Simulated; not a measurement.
# Cost against accuracy in the optics of MgCl2 (model structure)

How far do the settings move the optical read-outs of MgCl2 (model structure)? The structure is a model built here, which may or may not match a known phase.

Method: DFT, PBE, plane-wave PAW, default files, scalar-relativistic, independent-particle optical response without local fields.

Report form: the programs' logs are mostly left out.

## (1) Set-up

The cell holds 3 atoms: 2 Cl and 1 Mg. Its edges and angles: a = 3.828 Å, b = 3.828 Å, c = 29.503 Å, α = 90.0°, β = 90.0°, γ = 60.2°. All Cd replaced by Mg in a single layer of CdCl2. Vacuum lies along c. The height across the vacuum is the one that the program set for its solve, not the one typed.

As a file:

```cif
data_structure
_symmetry_space_group_name_H-M 'P 1'
_symmetry_Int_Tables_number 1
_cell_length_a 3.8280
_cell_length_b 3.8277
_cell_length_c 29.5033
_cell_angle_alpha 90.000
_cell_angle_beta 90.000
_cell_angle_gamma 60.219
_cell_volume 375.20
loop_
_atom_site_label
_atom_site_type_symbol
_atom_site_fract_x
_atom_site_fract_y
_atom_site_fract_z
_atom_site_occupancy
Cl1 Cl 0.00000 0.00000 0.36819 1
Cl2 Cl 0.33434 0.33099 0.27153 1
Mg3 Mg 0.66717 0.66549 0.31986 1
```

## (2) Relaxation

The structure was built or cut out here, so it is relaxed before any spectrum is computed.

This step: DFT, PBE, plane-wave PAW, default files, scalar-relativistic, relaxation.

File input.yaml:

```yaml
crystal:
  lattice:
    - [3.82796419, 0.0, 0.0]
    - [1.9011766, 3.32215699, 0.0]
    - [0.0, 0.0, 18.87396684]
  atoms:
    - { symbol: Cl, position: [0.0, 0.0, 0.57554503] }
    - { symbol: Cl, position: [0.33434183, 0.33098603, 0.42445497] }
    - { symbol: Mg, position: [0.66717091, 0.66549302, 0.5] }
  periodic: [true, true, false]
kpoints:
  mp_grid: { grid: [8, 8, 1] }
scf:
  occupations: { method: fermi_dirac, width: 0.05 }
hamiltonian:
  xc: pbe
  pseudopotentials: { kind: paw }
output:
  forces: true
  stress: true
relax:
  f_tol: 0.02
  max_steps: 50
  cell: {}
```

On the command line:

```console
$ dft run input.yaml --threads 4 --pin off --max-ram 8192MiB --backend cpu --events-out ev --progress --plain --runs-dir out
```

It took 5.2 s on 4 threads of AMD EPYC 9R45, shared host; peak memory 0.74 GiB; 19 s of CPU time.

With the open boundary the program solves in a cell lengthened to 29.5 Å along the normal; volumes below are of that cell.

The steps of the relaxation:

| step | energy less that of the first step (eV) | largest force component (eV/Å) | volume (Å³) |
| --- | --- | --- | --- |
| 1 | 0.0000 | 0.6038 | 375.20 |
| 2 | -0.0769 | 0.3244 | 367.68 |
| 3 | -0.1121 | 0.0224 | 360.04 |
| 4 | -0.1269 | 0.0165 | 348.83 |
| 5 | -0.1280 | 0.0013 | 345.35 |
| 6* | -0.1280 | 0.0012 | 345.35 |

Relaxation steps marked * repeat the geometry before them on a plane-wave basis chosen anew for their cell, so energy and pressure can jump there.

The run keeps the 2 symmetry operations that it works with, so distortions that break them were not tested.

| cell as run | before | after | change |
| --- | --- | --- | --- |
| a (Å) | 3.828 | 3.676 | -4.0 % |
| b (Å) | 3.828 | 3.676 | -4.0 % |
| γ (°) | 60.22 | 60.01 | -0.3 % |

The atoms that moved most (Å, along periodic axes as changes of fractional coordinates times the final cell, across vacuum about the mean position):

| atom | dx | dy | dz | length |
| --- | --- | --- | --- | --- |
| Cl2 | 0.000 | 0.004 | 0.054 | 0.054 |
| Cl1 | 0.000 | -0.004 | -0.054 | 0.054 |

The relaxed structure:

```cif
data_structure
_symmetry_space_group_name_H-M 'P 1'
_symmetry_Int_Tables_number 1
_cell_length_a 3.6763
_cell_length_b 3.6762
_cell_length_c 29.5033
_cell_angle_alpha 90.000
_cell_angle_beta 90.000
_cell_angle_gamma 60.010
_cell_volume 345.35
loop_
_atom_site_label
_atom_site_type_symbol
_atom_site_fract_x
_atom_site_fract_y
_atom_site_fract_z
_atom_site_occupancy
Cl1 Cl 0.00047 0.99879 0.36637 1
Cl2 Cl 0.33387 0.33220 0.27335 1
Mg3 Mg 0.66717 0.66549 0.31986 1
```

The relaxation ends with a largest force component of 0.0012 eV/Å.

## (3) Spectrum

With the density converged, the vertical transitions are summed over the zone.

This step: DFT, PBE, plane-wave PAW, default files, scalar-relativistic, independent-particle optical response without local fields.

File input.yaml:

```yaml
crystal:
  lattice:
    - [3.6763063015, 0.0067303222, 0.0]
    - [1.8316960018, 3.1873374289, 0.0]
    - [0.0, 0.0, 17.74]
  atoms:
    - { symbol: Cl, position: [0.0004710623, -0.0012090596, 0.5773535801] }
    - { symbol: Cl, position: [0.3338707644, 0.332195093, 0.4226464199] }
    - { symbol: Mg, position: [0.6671709133, 0.6654930167, 0.5] }
kpoints:
  mp_grid: { grid: [8, 8, 1] }
scf:
  occupations: { method: fixed }
hamiltonian:
  xc: pbe
  pseudopotentials: { kind: paw }
output:
  optics:
    e_range: [0, 15]
    de: 0.05
    sigma: 0.1
    nscf_kmesh: { grid: [16, 16, 1] }
    bands: { spectra_wanted_up_to: 15 }
```

The job ended after 16 s (4 threads; peak memory 1.9 GiB).

Numbers from this step:

| Property | Result |
| --- | --- |
| static polarisability along x | 1.049 Å |
| onset (0.5 % absorbance, or the direct gap if higher) | 5.974 eV |
| strongest absorbance peak | 11.08 eV |
| peak absorbance | 20.32 % |
| least direct gap on the mesh | 5.974 eV |
| bands summed | 45 |
| spectra valid up to | 19.70 eV |
| program's estimate of the k-sum error in Im epsilon | 0.07 % |
| electrons in the f-sum | 13.10 |

The absorbance of the free sheet, E ∥ x or y has structure finer than the step of the table below, so its rows give means over 0.5 eV, whole bins alone (the curve runs from 0 to 15 eV). Peaks (eV: height): 8.40: 18.8, 9.85: 15.8, 11.10: 20.3, 13.80: 9.48.

The absorbance of the free sheet, E ∥ x or y by photon energy; means over each step:

| photon energy (eV) | absorbance of the free sheet, E ∥ x or y (%) |
| --- | --- |
| 5.5 | 1.0e-4 |
| 6.0 | 1.30 |
| 6.5 | 2.22 |
| 7.0 | 2.31 |
| 7.5 | 3.94 |
| 8.0 | 11.9 |
| 8.5 | 16.5 |
| 9.0 | 11.4 |
| 9.5 | 12.4 |
| 10.0 | 14.5 |
| 10.5 | 13.4 |
| 11.0 | 17.5 |
| 11.5 | 15.0 |
| 12.0 | 8.04 |
| 12.5 | 7.36 |
| 13.0 | 7.78 |
| 13.5 | 6.48 |
| 14.0 | 7.05 |
| 14.5 | 4.78 |

## (4) Sum at the mesh points, 15×15×1

Without k·p interpolation the sum runs over the mesh points alone, as most programs do it; it is cheaper and noisier.

Changes to input.yaml since step 3:

```diff
@@ -21,3 +21,4 @@
     sigma: 0.1
-    nscf_kmesh: { grid: [16, 16, 1] }
+    nscf_kmesh: { grid: [15, 15, 1] }
+    kdotp_interpolation: "off"
     bands: { spectra_wanted_up_to: 15 }
```

Run time: 9 s. Hardware: 4 threads; peak memory 1.3 GiB; 34 s of CPU time.

This step gave:

- spectra valid up to: 19.80 eV

The sum runs over mesh points 0.13 Å⁻¹ apart with no interpolation, so peaks are partly noise of the mesh and static values carry its error.

The absorbance of the free sheet has structure finer than the step of the table below, so its rows give means over 0.5 eV, whole bins alone (the curve runs from 0 to 15 eV). Peaks (eV: height): base run 8.40: 18.8, 9.85: 15.8, 11.10: 20.3, 13.80: 9.48; sum at the mesh points, 15×15×1 8.20: 19.7, 10.00: 17.5, 10.50: 16.5, 11.05: 21.1, 12.15: 9.45, 12.95: 10.1, 13.80: 9.71.

The runs together. Absorbance of the free sheet against photon energy; means over each step:

| photon energy (eV) | base run (%) | sum at the mesh points, 15×15×1 (%) |
| --- | --- | --- |
| 5.5 | 1.0e-4 | 3.1e-4 |
| 6.0 | 1.30 | 1.39 |
| 6.5 | 2.22 | 2.09 |
| 7.0 | 2.31 | 2.43 |
| 7.5 | 3.94 | 3.97 |
| 8.0 | 11.9 | 11.8 |
| 8.5 | 16.5 | 16.2 |
| 9.0 | 11.4 | 11.4 |
| 9.5 | 12.4 | 12.6 |
| 10.0 | 14.5 | 14.4 |
| 10.5 | 13.4 | 13.5 |
| 11.0 | 17.5 | 17.3 |
| 11.5 | 15.0 | 15.1 |
| 12.0 | 8.04 | 8.20 |
| 12.5 | 7.36 | 6.98 |
| 13.0 | 7.78 | 8.08 |
| 13.5 | 6.48 | 6.46 |
| 14.0 | 7.05 | 7.08 |
| 14.5 | 4.78 | 4.56 |

The static polarisability stays at 1.05 Å and the least direct gap stays at 5.97 eV, in 58 % of the base run's time.

## (5) Biaxial strain, x +2.0 %, y +2.0 %

How does the response follow a deformation of the cell?

input.yaml, the sections that differ from step 4:

```yaml
crystal:
  lattice:
    - [3.7498324275, 0.0068649287, 0.0]
    - [1.8683299219, 3.2510841774, 0.0]
    - [0.0, 0.0, 17.74]
  atoms:
    - { symbol: Cl, position: [0.0004710623, -0.0012090596, 0.5773535801] }
    - { symbol: Cl, position: [0.3338707644, 0.332195093, 0.4226464199] }
    - { symbol: Mg, position: [0.6671709133, 0.6654930167, 0.5] }
output:
  optics:
    e_range: [0, 15]
    de: 0.05
    sigma: 0.1
    nscf_kmesh: { grid: [14, 14, 1] }
    bands: { spectra_wanted_up_to: 15 }
# kpoints, scf, hamiltonian: as in step 4
```

Elapsed: 13 s, on 4 threads; peak memory 1.6 GiB.

Numbers from this step:

```
static polarisability along x                         : 1.035 Å
onset (0.5 % absorbance, or the direct gap if higher) : 5.775 eV
strongest absorbance peak                             : 11.05 eV
peak absorbance                                       : 20.14 %
least direct gap on the mesh                          : 5.775 eV
bands summed                                          : 46
spectra valid up to                                   : 19.85 eV
program's estimate of the k-sum error in Im epsilon   : 0.09 %
electrons in the f-sum                                : 13.11
```

The atoms keep their fractional positions in the strained cell; they aren't relaxed.

The absorbance of the free sheet has structure finer than the step of the table below, so its rows give means over 0.5 eV, whole bins alone (the curve runs from 0 to 15 eV). Peaks (eV: height): base run 8.40: 18.8, 9.85: 15.8, 11.10: 20.3, 13.80: 9.48; biaxial strain, x +2.0 %, y +2.0 % 8.35: 17.2, 9.10: 12.6, 11.05: 20.1, 13.70: 8.85.

The runs together. Absorbance of the free sheet against photon energy; means over each step:

| photon energy (eV) | base run (%) | biaxial strain, x +2.0 %, y +2.0 % (%) |
| --- | --- | --- |
| 5.0 | 0 | 0 |
| 5.5 | 1.0e-4 | 0.0932 |
| 6.0 | 1.30 | 2.18 |
| 6.5 | 2.22 | 2.32 |
| 7.0 | 2.31 | 2.76 |
| 7.5 | 3.94 | 4.94 |
| 8.0 | 11.9 | 14.2 |
| 8.5 | 16.5 | 14.3 |
| 9.0 | 11.4 | 11.2 |
| 9.5 | 12.4 | 11.1 |
| 10.0 | 14.5 | 12.7 |
| 10.5 | 13.4 | 14.0 |
| 11.0 | 17.5 | 17.9 |
| 11.5 | 15.0 | 12.2 |
| 12.0 | 8.04 | 6.99 |
| 12.5 | 7.36 | 7.29 |
| 13.0 | 7.78 | 7.15 |
| 13.5 | 6.48 | 6.80 |
| 14.0 | 7.05 | 5.42 |
| 14.5 | 4.78 | 4.36 |

The static polarisability goes from 1.05 to 1.03 Å, the least direct gap goes from 5.97 to 5.78 eV, the onset goes from 5.97 to 5.78 eV and the strongest peak goes from 11.1 to 11.0 eV, at about the same cost.

## (6) One more variant

In this try the input is made faulty on purpose, to show what that does.

Changes to input.yaml since step 5:

```diff
@@ -2,4 +2,4 @@
   lattice:
-    - [3.7498324275, 0.0068649287, 0.0]
-    - [1.8683299219, 3.2510841774, 0.0]
+    - [3.6763063015, 0.0067303222, 0.0]
+    - [1.8316960018, 3.1873374289, 0.0]
     - [0.0, 0.0, 17.74]
@@ -13,2 +13,3 @@
   occupations: { method: fixed }
+  max_iter: 60
 hamiltonian:
@@ -21,3 +22,4 @@
     sigma: 0.1
-    nscf_kmesh: { grid: [14, 14, 1] }
+    nscf_kmesh: { grid: [16, 16, 1] }
     bands: { spectra_wanted_up_to: 15 }
+    scheme: cold
```

Wall time 0.02 s (4 threads); peak memory 0.031 GiB.

The run ended with an error.

The fault put into the input: cold smearing asked as the line shape (output.optics.scheme = "cold").

The cure is to go back to the base run's input.

## (7) Uniaxial strain, x +2.0 %

Changes to input.yaml since step 6:

```diff
@@ -2,4 +2,4 @@
   lattice:
-    - [3.6763063015, 0.0067303222, 0.0]
-    - [1.8316960018, 3.1873374289, 0.0]
+    - [3.7498324275, 0.0067303222, 0.0]
+    - [1.8683299219, 3.1873374289, 0.0]
     - [0.0, 0.0, 17.74]
@@ -13,3 +13,2 @@
   occupations: { method: fixed }
-  max_iter: 60
 hamiltonian:
@@ -24,2 +23 @@
     bands: { spectra_wanted_up_to: 15 }
-    scheme: cold
```

The job ended after 16 s (4 threads; peak memory 1.9 GiB).

Numbers from this step:

- static polarisability along x: 1.045 Å
- onset (0.5 % absorbance, or the direct gap if higher): 5.843 eV
- strongest absorbance peak: 11.06 eV
- peak absorbance: 20.09 %
- least direct gap on the mesh: 5.843 eV
- bands summed: 45
- spectra valid up to: 19.56 eV
- program's estimate of the k-sum error in Im epsilon: 0.07 %
- electrons in the f-sum: 13.06

The atoms keep their fractional positions in the strained cell; they aren't relaxed.

The static polarisability goes from 1.05 to 1.04 Å, the least direct gap goes from 5.97 to 5.84 eV, the onset goes from 5.97 to 5.84 eV and the strongest peak stays at 11.1 eV, at about the same cost.

## (8) Scissors of 1.5 eV

A scissors shift moves all empty bands up rigidly, as a cheap stand-in for the quasiparticle correction.

Changes to input.yaml since step 7:

```diff
@@ -2,4 +2,4 @@
   lattice:
-    - [3.7498324275, 0.0067303222, 0.0]
-    - [1.8683299219, 3.1873374289, 0.0]
+    - [3.6763063015, 0.0067303222, 0.0]
+    - [1.8316960018, 3.1873374289, 0.0]
     - [0.0, 0.0, 17.74]
@@ -21,2 +21,3 @@
     sigma: 0.1
+    scissors: 1.5
     nscf_kmesh: { grid: [16, 16, 1] }
```

Run time: 15 s. Hardware: 4 threads; peak memory 1.7 GiB; 57 s of CPU time.

Read-outs, printed or worked out from the files:

| Quantity | Value |
| --- | --- |
| static polarisability along x | 0.9108 Å |
| onset (0.5 % absorbance, or the direct gap if higher) | 7.474 eV |
| strongest absorbance peak | 12.58 eV |
| peak absorbance | 22.37 % |
| least direct gap on the mesh | 7.474 eV |
| bands summed | 39 |
| spectra valid up to | 19.46 eV |
| program's estimate of the k-sum error in Im epsilon | 0.08 % |
| electrons in the f-sum | 12.61 |

The absorbance of the free sheet has structure finer than the step of the table below, so its rows give means over 0.5 eV, whole bins alone (the curve runs from 0 to 15 eV). Peaks (eV: height): base run 8.40: 18.8, 9.85: 15.8, 11.10: 20.3, 13.80: 9.48; scissors of 1.5 eV 9.90: 21.4, 11.35: 17.7, 12.60: 22.3.

The runs together. Absorbance of the free sheet against photon energy; means over each step:

| photon energy (eV) | base run (%) | scissors of 1.5 eV (%) |
| --- | --- | --- |
| 5.5 | 1.0e-4 | 0 |
| 6.0 | 1.30 | 0 |
| 6.5 | 2.22 | 0 |
| 7.0 | 2.31 | 1.3e-4 |
| 7.5 | 3.94 | 1.61 |
| 8.0 | 11.9 | 2.72 |
| 8.5 | 16.5 | 2.79 |
| 9.0 | 11.4 | 4.67 |
| 9.5 | 12.4 | 13.7 |
| 10.0 | 14.5 | 18.7 |
| 10.5 | 13.4 | 13.0 |
| 11.0 | 17.5 | 14.1 |
| 11.5 | 15.0 | 16.3 |
| 12.0 | 8.04 | 15.1 |
| 12.5 | 7.36 | 19.3 |
| 13.0 | 7.78 | 16.6 |
| 13.5 | 6.48 | 8.94 |
| 14.0 | 7.05 | 8.17 |
| 14.5 | 4.78 | 8.60 |

The static polarisability goes from 1.05 to 0.911 Å, the least direct gap goes from 5.97 to 7.47 eV, the onset goes from 5.97 to 7.47 eV and the strongest peak goes from 11.1 to 12.6 eV, at about the same cost.

## (9) Cost and result

Missteps, static runs and runs along another axis are left out of this table.

Times are for 4 threads of AMD EPYC 9R45, shared host. The runs compared:

| no. | run | static polarisability along x (Å) | least direct gap on the mesh (eV) | time | memory (GiB) |
| --- | --- | --- | --- | --- | --- |
| 1 | spectrum | 1.049 | 5.974 | 16 s | 1.9 |
| 2 | sum at the mesh points, 15×15×1 (k not converged) | 1.049 | 5.974 | 9 s | 1.3 |
| 3 | biaxial strain, x +2.0 %, y +2.0 % | 1.035 | 5.775 | 13 s | 1.6 |
| 4 | uniaxial strain, x +2.0 % | 1.045 | 5.843 | 16 s | 1.9 |
| 5 | scissors of 1.5 eV | 0.9108 | 7.474 | 15 s | 1.7 |

## (10) Outcome

| Quantity | Value |
| --- | --- |
| static polarisability along x | 1.05 Å |
| onset (0.5 % absorbance, or the direct gap if higher) | 5.97 eV |
| strongest absorbance peak | 11.1 eV |
| peak absorbance | 20.3 % |

What this shows: The static polarisability, missteps apart, moves most in “scissors of 1.5 eV” (-13 %) and “biaxial strain, x +2.0 %, y +2.0 %” (-1 %). It changes by under 1 % in “uniaxial strain, x +2.0 %” and “sum at the mesh points, 15×15×1”. Lines 0.1 eV wide carry a tail of absorption under the direct gap, past the threshold already at 5.91 eV. Across the runs of step 9 the static polarisability along x runs from 0.911 Å (scissors of 1.5 eV) to 1.05 Å (sum at the mesh points, 15×15×1 (k not converged)), while the wall time spans a factor of 1.8. Excitons and phonon-assisted transitions are missing, and so are local fields; PBE gaps are as a rule too small, which pulls the onset down and the polarisability up. In the base run ε includes the program's bounded estimate of what the bands above those summed add. In the base run the cell is 17.7 Å high, and the in-plane polarisability is (ε − 1) times that height over 4π; a run in another cell uses its own height.

[Logs are printed without paths, hosts, clocks, repeated set-up lines and the standing remarks that a program may print on its own settings, such as how far it seeks lower states.]

[Hosts, paths, dates, database ids (printed as entryN), source tags and the programs' standing remarks are cut or masked in the printed files.]
